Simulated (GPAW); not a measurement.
# N K edges of SrN2, Ti3AlN and Nb2N

What does the N K edge say about the empty states of the neighbours?

Each spectrum comes from a core-hole supercell calculation (GPAW, LDA, excited-electron core hole (neutral cell), supercells with 6.3 to 7.3 Å between holes, Gaussian full width 0.9 eV up to 4 eV, rising linearly to 3.5 eV at 25 eV). Logs are left out.

**1. The absorbers**

| crystal | absorber's surroundings | own zero (eV) | rising edge (eV) | first and strongest maxima up to 24 eV above its own zero, eV (height) |
| --- | --- | --- | --- | --- |
| SrN2 (I4/mmm) | 1 N at 1.23 Å, 1 Sr at 2.53 Å and 4 Sr at 2.76 Å (distorted octahedral, site symmetry 4mm) | 394.7 | 394.3 | 0.3 eV (2.78), 5.8 eV (2.06), 11.5 eV (1.28) and 14.1 eV (1.61) |
| Ti3AlN (Pm-3m) | 6 Ti at 2.06 Å (octahedral, site symmetry m-3m) | 394.0 | 393.9 | 0.3 eV (1.09), 2.5 eV (2.72), 4.9 eV (1.31), 7.2 eV (1.17) and 12.9 eV (1.26) |
| Nb2N (P-3m1) | 6 Nb at 2.18 Å (octahedral, site symmetry -3m) | 394.9 | 394.8 | 1.1 eV (2.88), 3.9 eV (1.78), 7.8 eV (0.75) and 10.5 eV (1.02) |

The rising edge is the photon energy at which the scaled intensity first reaches 0.6 (total-energy differences, less 7.8 eV, the free-atom term for the hole's spin); it carries a common error. In the free atom LDA prices this hole about 4 eV below PBE, which is itself good to a few eV.

**2. The spectra**

Energy from 394.0 eV, the lowest zero; each curve has a mean of 1 over its first 20 eV:

```csv
E (eV),SrN2,Ti3AlN,Nb2N
-2.00,0.00,0.00,0.00
-1.25,0.00,0.00,0.00
-0.50,0.01,0.21,0.00
0.25,0.72,1.08,0.06
1.00,2.77,0.79,1.15
1.75,0.85,1.31,2.73
2.50,0.07,2.72,2.40
3.25,0.16,2.04,1.58
4.00,0.50,1.25,1.58
4.75,0.75,1.29,1.77
5.50,1.37,1.12,1.57
6.25,2.01,1.07,1.13
7.00,1.73,1.17,0.62
7.75,0.75,1.13,0.54
8.50,0.36,0.79,0.74
9.25,0.37,0.45,0.70
10.00,0.54,0.41,0.72
10.75,0.83,0.52,0.93
11.50,1.16,0.80,1.02
12.25,1.27,1.14,0.88
13.00,1.19,1.26,0.75
13.75,1.31,1.06,0.74
14.50,1.58,0.76,0.76
15.25,1.52,0.56,0.72
16.00,1.19,0.52,0.65
16.75,0.96,0.61,0.63
17.50,0.88,0.77,0.61
18.25,0.82,0.86,0.54
19.00,0.79,0.80,0.47
19.75,0.78,0.65,0.45
20.50,0.73,0.51,0.49
21.25,0.63,0.42,0.55
22.00,0.55,0.39,0.62
22.75,0.55,0.42,0.66
23.50,0.61,0.49,0.69
24.25,0.71,0.56,0.70
25.00,0.79,0.61,0.71
25.75,0.83,0.64,0.72
26.50,0.83,0.65,0.75
27.25,0.79,0.67,0.77
28.00,0.72,0.68,0.79
28.75,0.65,0.70,0.79
29.50,0.61,0.72,0.77
```

**3. Reading**

After the best relative shift (up to 4 eV allowed) the most alike pair, Nb2N (P-3m1) and Ti3AlN (Pm-3m), differs by 32 % r.m.s., the least alike, Nb2N (P-3m1) and SrN2 (I4/mmm), by 65 %. Between 0 and 20 eV on the axis shown, these two part most near 2.2 eV, where Nb2N (P-3m1) is higher by 2.6. The rising edges span 0.9 eV, lowest for Ti3AlN (Pm-3m). For SrN2 (I4/mmm): a K edge sees empty p states on the absorber. For Ti3AlN (Pm-3m): a K edge sees empty p states; the first features are N p mixed into the empty d states of the Ti neighbours, and the broad ones above probably into the cations' higher empty bands. For Nb2N (P-3m1): a K edge sees empty p states; the first features are N p mixed into the empty d states of the Nb neighbours, and the broad ones above probably into the cations' higher empty bands.

 Lifetime broadening is put in by hand, and intensities beyond about 20 eV depend on it. Meshes are coarse enough for small ripples in SrN2 (I4/mmm) and Nb2N (P-3m1). Some cells keep the holes under 6.5 Å apart, so shapes are probably not fully converged. The structures are entries of the Crystallography Open Database and the Materials Project (computed), used as given.

Wall times in the study that this comes from, which may hold more runs than are used here (GPAW, LDA, cutoff 500 eV), on shared hosts:

| run | formula | atoms | k-mesh | spectrum's k-mesh | empty bands | core hole | hardware | wall time |
| --- | --- | --- | --- | --- | --- | --- | --- | --- |
| SCF | Nb2N | 3 | 9×9×5 | – | – | – | 4 MPI ranks of Intel Xeon Platinum 8488C (Sapphire Rapids) | 14 s |
| SCF | Nb2N | 24 | 3×3×3 | – | – | – | 4 MPI ranks of Intel Xeon Platinum 8488C (Sapphire Rapids) | 2.5 min |
| core-level spectrum | Nb2N | 24 | 3×3×3 | 3×3×3 | 282 | XCH | 4 MPI ranks of Intel Xeon Platinum 8488C (Sapphire Rapids) | 6.8 min |
| SCF | Ti3AlN | 5 | 6×6×6 | – | – | – | 4 MPI ranks of Arm Neoverse V2 | 12 s |
| SCF | Ti3AlN | 20 | 4×4×4 | – | – | – | 4 MPI ranks of Arm Neoverse V2 | 3.2 min |
| core-level spectrum | Ti3AlN | 20 | 4×4×4 | 5×5×5 | 229 | XCH | 4 MPI ranks of Arm Neoverse V2 | 10 min |
| SCF | SrN2 | 3 | 9×9×9 | – | – | – | 4 MPI ranks of Intel Xeon Platinum 8488C (Sapphire Rapids) | 9.9 s |
| SCF | SrN2 | 15 | 3×3×3 | – | – | – | 4 MPI ranks of Intel Xeon Platinum 8488C (Sapphire Rapids) | 16 s |
| core-level spectrum | SrN2 | 15 | 3×3×3 | 4×4×4 | 138 | XCH | 4 MPI ranks of Intel Xeon Platinum 8488C (Sapphire Rapids) | 78 s |

[Logs are printed without paths, hosts, clocks, repeated set-up lines and the standing remarks that a program may print on its own settings, such as how far it seeks lower states.]

[Hosts, paths, dates, database ids (printed as entryN), source tags and the programs' standing remarks are cut or masked in the printed files.]
